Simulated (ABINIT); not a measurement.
# Completion of the band sum in GW: NaMgF3 (Pm-3m), part 2 of 2

Wanted: gap and time of NaMgF3 (Pm-3m) with truncated and completed band sums.

ABINIT 10.8.3.22 (patched build); LDA and many-body steps on it, plane waves. Known limits of the many-body steps: not at the basis limit; coarse k mesh.

So far. Step 3 (Screening, 2×2×2 mesh, 66 bands, screening to 122.5 eV): Local fields lower ε∞ by 4 %. On a Γ-centred mesh this coarse the value itself is usually too large, while a short band sum pulls it down. Step 4 (66 bands): The gap on the mesh goes from 5.65 eV to 10.08 eV, a correction of +4.43 eV.

## Step 6: 28 bands

This step: G0W0 on LDA, plane waves, norm-conserving pseudopotentials.

Input file run.abi:

```
acell 3*1.0 Angstrom
rprim 
  3.950839000000 0.000000000000 0.000000000000
  0.000000000000 3.950839000000 0.000000000000
  0.000000000000 0.000000000000 3.950839000000
ntypat 3
znucl 11 12 9
natom 5
typat 1 2 3 3 3
xred 
  0.000000000000 0.000000000000 0.000000000000
  0.500000000000 0.500000000000 0.500000000000
  0.500000000000 0.500000000000 0.000000000000
  0.500000000000 0.000000000000 0.500000000000
  0.000000000000 0.500000000000 0.500000000000
pp_dirpath "pseudos"
pseudos "Na.upf, Mg.upf, F.upf"
ecut 38
ngkpt 2 2 2
nshiftk 1
shiftk 0 0 0
kptopt 1
chksymbreak 0
istwfk *1
occopt 1
irdwfk 1
optdriver 4
nband 28
gwcalctyp 0
ecutsigx 38
symsigma 1
nkptgw 2
kptgw 
  0.5000000000 0.5000000000 0.5000000000
  0.0000000000 0.0000000000 0.0000000000
bdgw 
  18 24
  18 22
ecuteps 4.5
irdscr 1
ppmodel 1
indata_prefix "in"
outdata_prefix "out"
tmpdata_prefix "tmp"
```

Run with:

```bash
> abinit run.abi > log
```

Numbers of over 12 decimals in the logs are rounded to 6 here.

Log:

```text
.Version 10.8.3.22 of ABINIT. v10.8.2 released Aug 2026.

 Symmetries : space group Pm -3 m (#221); Bravais cP (primitive cubic)
[... echo of the input left out ...]
== DATASET  1 ==================================================================
-   mpi_nproc: 1, omp_nthreads: -1 (-1 if OMP is not activated)

--- !DatasetInfo
iteration_state: {dtset: 1, }
dimensions: {natom: 5, nkpt: 4, mband: 28, nsppol: 1, nspinor: 1, nspden: 1, mpw: 4700, }
cutoff_energies: {ecut:  38.0, pawecutdg:  -1.0, }
electrons: {nelect:   4.00000000E+01, charge:   0.00000000E+00, occopt:   1.00000000E+00, tsmear:   1.00000000E-02, }

 SIGMA: Calculation of the GW corrections

 Based on a program developped by R.W. Godby, V. Olevano, G. Onida, and L. Reining.
 Incorporated in ABINIT by V. Olevano, G.-M. Rignanese, and M. Torrent.
.Using double precision arithmetic ; gwpc =  8

[... cell and pseudopotentials left out ...]
--------------------------------------------------------------------------------

 ==== K-mesh for the wavefunctions ====
 Number of points in the irreducible wedge :     4
[... list of points left out ...]
 Together with 48 symmetry operations and time-reversal symmetry
 yields     8 points in the full Brillouin Zone.

 ==== Q-mesh for screening function ====
 Number of points in the irreducible wedge :     4
[... list of points left out ...]
 Together with 48 symmetry operations and time-reversal symmetry
 yields     8 points in the full Brillouin Zone.

 vcoul_init : cutoff-mode = AUXILIARY_FUNCTION
 q-points for optical limit:   1
     1)      0.000010    0.000020    0.000030
 setmesh: FFT mesh size selected  =    45x   45x   45
          total number of points  =        91125

 Number of electrons calculated from density =   40.0000; Expected =   40.0000
[...]
number of omega for Sigma on real axis              0
 max omega for Sigma on real axis  [eV]           0.00
 zcut for avoiding poles [eV]                     0.10

 EPSILON^-1 parameters (SCR file):
 dimension of the eps^-1 matrix on file            179
 dimension of the eps^-1 matrix used               179
 number of plane-waves for wavefunctions          4697
 number of bands                                    28
 number of q-points in IBZ                           4
 number of frequencies                               2
 number of real frequencies                          1
 number of imag frequencies                          1

 matrix elements of self-energy operator (all in [eV])

 Perturbative Calculation

--- !SelfEnergy_ee
iteration_state: {dtset: 1, }
kpoint     : [   0.500,    0.500,    0.500, ]
spin       : 1
KS_gap     :    9.965
QP_gap     :   15.908
Delta_QP_KS:    5.943
data: !SigmaeeData |
     Band     E0 <VxcDFT>   SigX SigC(E0)      Z dSigC/dE  Sig(E)    E-E0       E
       18  -1.120 -22.707 -30.255   4.568   0.805  -0.242 -25.107  -2.401  -3.521
       19  -1.120 -22.707 -30.255   4.568   0.805  -0.242 -25.107  -2.401  -3.521
       20  -1.120 -22.707 -30.255   4.568   0.805  -0.242 -25.107  -2.401  -3.521
[...]
--- !SelfEnergy_ee
iteration_state: {dtset: 1, }
kpoint     : [   0.000,    0.000,    0.000, ]
spin       : 1
KS_gap     :    6.107
QP_gap     :   11.713
Delta_QP_KS:    5.606
data: !SigmaeeData |
     Band     E0 <VxcDFT>   SigX SigC(E0)      Z dSigC/dE  Sig(E)    E-E0       E
[...]
21   4.530 -10.163  -5.208  -1.442   0.905  -0.106  -6.985   3.178   7.708
       22  11.776 -12.005  -5.502  -1.326   0.916  -0.092  -7.264   4.741  16.517

== END DATASET(S) ==============================================================
================================================================================

 -outvars: echo values of variables after computation  --------
           etotal      0.0000000000E+00
            nband          28
             nkpt           4
          spgroup         221
 [... the other variables as echoed above ...]

 Calculation completed.
```

Wall time 6 s (1 MPI rank of Arm Neoverse V1, shared host); peak memory 0.24 GiB.

This step gave:

```yaml
g0w0_gap_on_the_points_computed: 11.23 eV
starting_gap_on_the_mesh: 5.650 eV
k_of_the_valence_top: 0.5, 0.5, 0.5
k_of_the_conduction_bottom: 0, 0, 0
z_at_the_valence_top: 0.805
z_at_the_conduction_bottom: 0.905
least_direct_g0w0_gap_on_the_computed_points: 11.71 eV
```

Against G0W0 in ABINIT (2×2×2 mesh, 66 bands, screening to 122.5 eV, Godby-Needs plasmon pole), the gap moves by +1.145 eV.

## Step 7: Screening, 2×2×2 mesh, 28 bands, screening to 122.5 eV

This step: RPA screening on LDA, plane waves, norm-conserving pseudopotentials.

Edit run.abi of step 6 so:

```diff
@@ -26,17 +26,10 @@
 irdwfk 1
-optdriver 4
+optdriver 3
 nband 28
-gwcalctyp 0
-ecutsigx 38
-symsigma 1
-nkptgw 2
-kptgw 
-  0.5000000000 0.5000000000 0.5000000000
-  0.0000000000 0.0000000000 0.0000000000
-bdgw 
-  18 24
-  18 22
 ecuteps 4.5
-irdscr 1
-ppmodel 1
+inclvkb 2
+awtr 1
+symchi 1
+gwcomp 1
+gwencomp 1.5
 indata_prefix "in"
```

Run with:

```bash
> abinit run.abi > log
```

Log:

```text
.Version 10.8.3.22 of ABINIT. v10.8.2 released Aug 2026.

 Symmetries : space group Pm -3 m (#221); Bravais cP (primitive cubic)
[... echo of the input left out ...]
== DATASET  1 ==================================================================
-   mpi_nproc: 1, omp_nthreads: -1 (-1 if OMP is not activated)

--- !DatasetInfo
iteration_state: {dtset: 1, }
dimensions: {natom: 5, nkpt: 4, mband: 28, nsppol: 1, nspinor: 1, nspden: 1, mpw: 4700, }
cutoff_energies: {ecut:  38.0, pawecutdg:  -1.0, }
[...]
--------------------------------------------------------------------------------
[... chi0 elements left out ...]
 For q-point:  0.000010 0.000020 0.000030
  dielectric constant =   1.6832
  dielectric constant without local fields =   1.7107

  Average fulfillment of the sum rule on Im[epsilon] for q-point    1 :     85.35  [%]
[... wings left out ...]
  q-point number  2        q = ( 0.500000, 0.000000, 0.000000) [r.l.u.]
--------------------------------------------------------------------------------
[... chi0 elements left out ...]
  Average fulfillment of the sum rule on Im[epsilon] for q-point    2 :     95.42  [%]

 [... 2 further q-points ...]
```

Elapsed: 13 s, on 1 MPI rank; peak memory 0.2 GiB.

Numbers from this step:

| Item | Value |
| --- | --- |
| ε∞ with local fields, on this mesh, along the program's q direction | 1.683 |
| the same without local fields | 1.711 |
| plasma frequency | 29.91 eV |
| plane waves in the screening matrix | 179 |

## Step 8: 28 bands, completed

This step: G0W0 on LDA, plane waves, norm-conserving pseudopotentials.

Edit run.abi of step 7 so:

```diff
@@ -26,8 +26,17 @@
 irdwfk 1
-optdriver 3
+optdriver 4
 nband 28
+gwcalctyp 0
+ecutsigx 38
+symsigma 1
+nkptgw 2
+kptgw 
+  0.5000000000 0.5000000000 0.5000000000
+  0.0000000000 0.0000000000 0.0000000000
+bdgw 
+  18 24
+  18 22
 ecuteps 4.5
-inclvkb 2
-awtr 1
-symchi 1
+irdscr 1
+ppmodel 1
 gwcomp 1
```

Run with:

```bash
> abinit run.abi > log
```

Log:

```text
.Version 10.8.3.22 of ABINIT. v10.8.2 released Aug 2026.

 Symmetries : space group Pm -3 m (#221); Bravais cP (primitive cubic)
[... echo of the input left out ...]
== DATASET  1 ==================================================================
-   mpi_nproc: 1, omp_nthreads: -1 (-1 if OMP is not activated)

--- !DatasetInfo
iteration_state: {dtset: 1, }
dimensions: {natom: 5, nkpt: 4, mband: 28, nsppol: 1, nspinor: 1, nspden: 1, mpw: 4700, }
cutoff_energies: {ecut:  38.0, pawecutdg:  -1.0, }
[...]
Band     E0 <VxcDFT>   SigX SigC(E0)      Z dSigC/dE  Sig(E)    E-E0       E
[...]
21   4.530 -10.163  -5.208  -2.511   0.905  -0.105  -7.951   2.211   6.742
       22  11.776 -12.005  -5.502  -2.927   0.922  -0.084  -8.708   3.297  15.073

== END DATASET(S) ==============================================================
================================================================================

 -outvars: echo values of variables after computation  --------
           etotal      0.0000000000E+00
            nband          28
             nkpt           4
          spgroup         221
 [... the other variables as echoed above ...]

 Calculation completed.
```

It took 6.2 s on 1 MPI rank; peak memory 0.24 GiB.

Numbers from this step:

```
G0W0 gap on the points computed              : 10.97 eV
starting gap on the mesh                     : 5.650 eV
k of the valence top                         : 0.5, 0.5, 0.5
k of the conduction bottom                   : 0, 0, 0
least direct G0W0 gap on the computed points : 11.44 eV
```

Against G0W0 in ABINIT (2×2×2 mesh, 66 bands, screening to 122.5 eV, Godby-Needs plasmon pole), the gap moves by +0.891 eV.

## Step 9: Screening, 2×2×2 mesh, 36 bands, screening to 122.5 eV

This step: RPA screening on LDA, plane waves, norm-conserving pseudopotentials.

Edit run.abi of step 8 so:

```diff
@@ -26,19 +26,8 @@
 irdwfk 1
-optdriver 4
-nband 28
-gwcalctyp 0
-ecutsigx 38
-symsigma 1
-nkptgw 2
-kptgw 
-  0.5000000000 0.5000000000 0.5000000000
-  0.0000000000 0.0000000000 0.0000000000
-bdgw 
-  18 24
-  18 22
+optdriver 3
+nband 36
 ecuteps 4.5
-irdscr 1
-ppmodel 1
-gwcomp 1
-gwencomp 1.5
+inclvkb 2
+awtr 1
+symchi 1
 indata_prefix "in"
```

Run with:

```bash
> abinit run.abi > log
```

Log:

```text
.Version 10.8.3.22 of ABINIT. v10.8.2 released Aug 2026.

 Symmetries : space group Pm -3 m (#221); Bravais cP (primitive cubic)
[... echo of the input left out ...]
== DATASET  1 ==================================================================
-   mpi_nproc: 1, omp_nthreads: -1 (-1 if OMP is not activated)

--- !DatasetInfo
iteration_state: {dtset: 1, }
dimensions: {natom: 5, nkpt: 4, mband: 36, nsppol: 1, nspinor: 1, nspden: 1, mpw: 4700, }
cutoff_energies: {ecut:  38.0, pawecutdg:  -1.0, }
[...]
--------------------------------------------------------------------------------
[... chi0 elements left out ...]
 For q-point:  0.000010 0.000020 0.000030
  dielectric constant =   1.8708
  dielectric constant without local fields =   1.9267

  Average fulfillment of the sum rule on Im[epsilon] for q-point    1 :     11.30  [%]
[... wings left out ...]
  q-point number  2        q = ( 0.500000, 0.000000, 0.000000) [r.l.u.]
--------------------------------------------------------------------------------
[... chi0 elements left out ...]
  Average fulfillment of the sum rule on Im[epsilon] for q-point    2 :     17.32  [%]

 [... 2 further q-points ...]
```

Elapsed: 7 s, on 1 MPI rank; peak memory 0.2 GiB.

This step gave:

- ε∞ with local fields, on this mesh, along the program's q direction: 1.871
- the same without local fields: 1.927
- plasma frequency: 29.91 eV
- plane waves in the screening matrix: 179

## Step 10: 36 bands

This step: G0W0 on LDA, plane waves, norm-conserving pseudopotentials.

Edit run.abi of step 9 so:

```diff
@@ -26,8 +26,17 @@
 irdwfk 1
-optdriver 3
+optdriver 4
 nband 36
+gwcalctyp 0
+ecutsigx 38
+symsigma 1
+nkptgw 2
+kptgw 
+  0.5000000000 0.5000000000 0.5000000000
+  0.0000000000 0.0000000000 0.0000000000
+bdgw 
+  18 24
+  18 22
 ecuteps 4.5
-inclvkb 2
-awtr 1
-symchi 1
+irdscr 1
+ppmodel 1
 indata_prefix "in"
```

Run with:

```bash
> abinit run.abi > log
```

Log:

```text
.Version 10.8.3.22 of ABINIT. v10.8.2 released Aug 2026.

 Symmetries : space group Pm -3 m (#221); Bravais cP (primitive cubic)
[... echo of the input left out ...]
== DATASET  1 ==================================================================
-   mpi_nproc: 1, omp_nthreads: -1 (-1 if OMP is not activated)

--- !DatasetInfo
iteration_state: {dtset: 1, }
dimensions: {natom: 5, nkpt: 4, mband: 36, nsppol: 1, nspinor: 1, nspden: 1, mpw: 4700, }
cutoff_energies: {ecut:  38.0, pawecutdg:  -1.0, }
[...]
Band     E0 <VxcDFT>   SigX SigC(E0)      Z dSigC/dE  Sig(E)    E-E0       E
[...]
21   4.530 -10.163  -5.208  -1.933   0.901  -0.110  -7.439   2.723   7.254
       22  11.776 -12.005  -5.502  -2.174   0.900  -0.111  -8.109   3.896  15.672

== END DATASET(S) ==============================================================
================================================================================

 -outvars: echo values of variables after computation  --------
           etotal      0.0000000000E+00
            nband          36
             nkpt           4
          spgroup         221
 [... the other variables as echoed above ...]

 Calculation completed.
```

Run time: 6.7 s. Hardware: 1 MPI rank; peak memory 0.24 GiB.

Numbers from this step:

| Property | Result |
| --- | --- |
| G0W0 gap on the points computed | 10.51 eV |
| starting gap on the mesh | 5.650 eV |
| k of the valence top | 0.5, 0.5, 0.5 |
| k of the conduction bottom | 0, 0, 0 |
| least direct G0W0 gap on the computed points | 11.01 eV |

Against G0W0 in ABINIT (2×2×2 mesh, 66 bands, screening to 122.5 eV, Godby-Needs plasmon pole), the gap moves by +0.430 eV.

## Step 11: Screening, 2×2×2 mesh, 36 bands, screening to 122.5 eV

This step: RPA screening on LDA, plane waves, norm-conserving pseudopotentials.

Edit run.abi of step 10 so:

```diff
@@ -26,17 +26,10 @@
 irdwfk 1
-optdriver 4
+optdriver 3
 nband 36
-gwcalctyp 0
-ecutsigx 38
-symsigma 1
-nkptgw 2
-kptgw 
-  0.5000000000 0.5000000000 0.5000000000
-  0.0000000000 0.0000000000 0.0000000000
-bdgw 
-  18 24
-  18 22
 ecuteps 4.5
-irdscr 1
-ppmodel 1
+inclvkb 2
+awtr 1
+symchi 1
+gwcomp 1
+gwencomp 3
 indata_prefix "in"
```

Run with:

```bash
> abinit run.abi > log
```

Log:

```text
.Version 10.8.3.22 of ABINIT. v10.8.2 released Aug 2026.

 Symmetries : space group Pm -3 m (#221); Bravais cP (primitive cubic)
[... echo of the input left out ...]
== DATASET  1 ==================================================================
-   mpi_nproc: 1, omp_nthreads: -1 (-1 if OMP is not activated)

--- !DatasetInfo
iteration_state: {dtset: 1, }
dimensions: {natom: 5, nkpt: 4, mband: 36, nsppol: 1, nspinor: 1, nspden: 1, mpw: 4700, }
cutoff_energies: {ecut:  38.0, pawecutdg:  -1.0, }
[...]
--------------------------------------------------------------------------------
[... chi0 elements left out ...]
 For q-point:  0.000010 0.000020 0.000030
  dielectric constant =   1.8739
  dielectric constant without local fields =   1.9267

  Average fulfillment of the sum rule on Im[epsilon] for q-point    1 :    133.29  [%]
[... wings left out ...]
  q-point number  2        q = ( 0.500000, 0.000000, 0.000000) [r.l.u.]
--------------------------------------------------------------------------------
[... chi0 elements left out ...]
  Average fulfillment of the sum rule on Im[epsilon] for q-point    2 :    139.30  [%]

 [... 2 further q-points ...]
```

It took 16 s on 1 MPI rank; peak memory 0.2 GiB.

Numbers from this step:

| Quantity | Value |
| --- | --- |
| ε∞ with local fields, on this mesh, along the program's q direction | 1.874 |
| the same without local fields | 1.927 |
| plasma frequency | 29.91 eV |
| plane waves in the screening matrix | 179 |

## Step 12: 36 bands, completed

This step: G0W0 on LDA, plane waves, norm-conserving pseudopotentials.

Edit run.abi of step 11 so:

```diff
@@ -26,8 +26,17 @@
 irdwfk 1
-optdriver 3
+optdriver 4
 nband 36
+gwcalctyp 0
+ecutsigx 38
+symsigma 1
+nkptgw 2
+kptgw 
+  0.5000000000 0.5000000000 0.5000000000
+  0.0000000000 0.0000000000 0.0000000000
+bdgw 
+  18 24
+  18 22
 ecuteps 4.5
-inclvkb 2
-awtr 1
-symchi 1
+irdscr 1
+ppmodel 1
 gwcomp 1
```

Run with:

```bash
> abinit run.abi > log
```

Log:

```text
.Version 10.8.3.22 of ABINIT. v10.8.2 released Aug 2026.

 Symmetries : space group Pm -3 m (#221); Bravais cP (primitive cubic)
[... echo of the input left out ...]
== DATASET  1 ==================================================================
-   mpi_nproc: 1, omp_nthreads: -1 (-1 if OMP is not activated)

--- !DatasetInfo
iteration_state: {dtset: 1, }
dimensions: {natom: 5, nkpt: 4, mband: 36, nsppol: 1, nspinor: 1, nspden: 1, mpw: 4700, }
cutoff_energies: {ecut:  38.0, pawecutdg:  -1.0, }
[...]
Band     E0 <VxcDFT>   SigX SigC(E0)      Z dSigC/dE  Sig(E)    E-E0       E
[...]
21   4.530 -10.163  -5.208  -2.454   0.902  -0.109  -7.907   2.256   6.786
       22  11.776 -12.005  -5.502  -2.960   0.902  -0.109  -8.812   3.193  14.969

== END DATASET(S) ==============================================================
================================================================================

 -outvars: echo values of variables after computation  --------
           etotal      0.0000000000E+00
            nband          36
             nkpt           4
          spgroup         221
 [... the other variables as echoed above ...]

 Calculation completed.
```

Run time: 7 s. Hardware: 1 MPI rank; peak memory 0.24 GiB.

Numbers from this step:

* G0W0 gap on the points computed: 10.43 eV
* starting gap on the mesh: 5.650 eV
* k of the valence top: 0.5, 0.5, 0.5
* k of the conduction bottom: 0, 0, 0
* least direct G0W0 gap on the computed points: 10.93 eV

Against G0W0 in ABINIT (2×2×2 mesh, 66 bands, screening to 122.5 eV, Godby-Needs plasmon pole), the gap moves by +0.347 eV.

## Step 13: Side by side

Times are wall times on 1 MPI rank of Arm Neoverse V1, shared host, good to a factor of about two. A run's time includes the screening step that it read.

```csv
run,mesh,bands,screening cutoff (eV),DFT gap (eV),gap on the mesh (eV),direct (eV),ε∞ used,time
66 bands,2×2×2,66,122.5,5.650,10.084,10.581,1.95,24 s
28 bands,2×2×2,28,122.5,5.650,11.229,11.713,1.68,11 s
"28 bands, completed",2×2×2,28,122.5,5.650,10.975,11.439,1.68,20 s
36 bands,2×2×2,36,122.5,5.650,10.514,11.009,1.87,14 s
"36 bands, completed",2×2×2,36,122.5,5.650,10.431,10.929,1.87,23 s
```

## Step 14: What came out

- 66 bands: 10.084 eV
- 28 bands: 11.229 eV
- 28 bands, completed: 10.975 eV
- 36 bands: 10.514 eV
- 36 bands, completed: 10.431 eV

What this shows: 28 bands: +1.145 eV against 66 bands. 28 bands, completed: +0.891 eV against 66 bands. 36 bands: +0.430 eV against 66 bands. 36 bands, completed: +0.347 eV against 66 bands. The row with most bands is itself short of the limit, so it is no exact reference, and agreement of a truncated run with it can be a cancellation between the edges. In the G0W0 runs levels were corrected at 2 k points alone, so a gap called «on the mesh» is the least over those, and an edge elsewhere would be missed. The 2×2×2 mesh is coarse for this cell, which bears on the long-range parts of exchange and screening. This is the ideal cubic cell; many perovskites, halides above all, are cubic only on average, and local tilts or off-centring can widen the gap.

[Paths, hosts, dates, memory and timing lines, banners, echoed tables and standing remarks are left out of the program output.]

[Logs are printed without paths, hosts, clocks, repeated set-up lines and the standing remarks that a program may print on its own settings, such as how far it seeks lower states.]

[Runs of the session that timed out or met a known fault of the program may be left out.]

[Hosts, paths, dates, database ids (printed as entryN), source tags and the programs' standing remarks are cut or masked in the printed files.]

[G0W0 gaps are taken among the corrected bands and points alone; a level outside them can change the order at an edge.]

[Where the unnamed code stands beside ABINIT at settings called matched, ABINIT's density can come from a denser mesh and the files from another edition; pairs whose starting gaps differed by over 0.03 eV were left out, so agreement reads better than it is.]
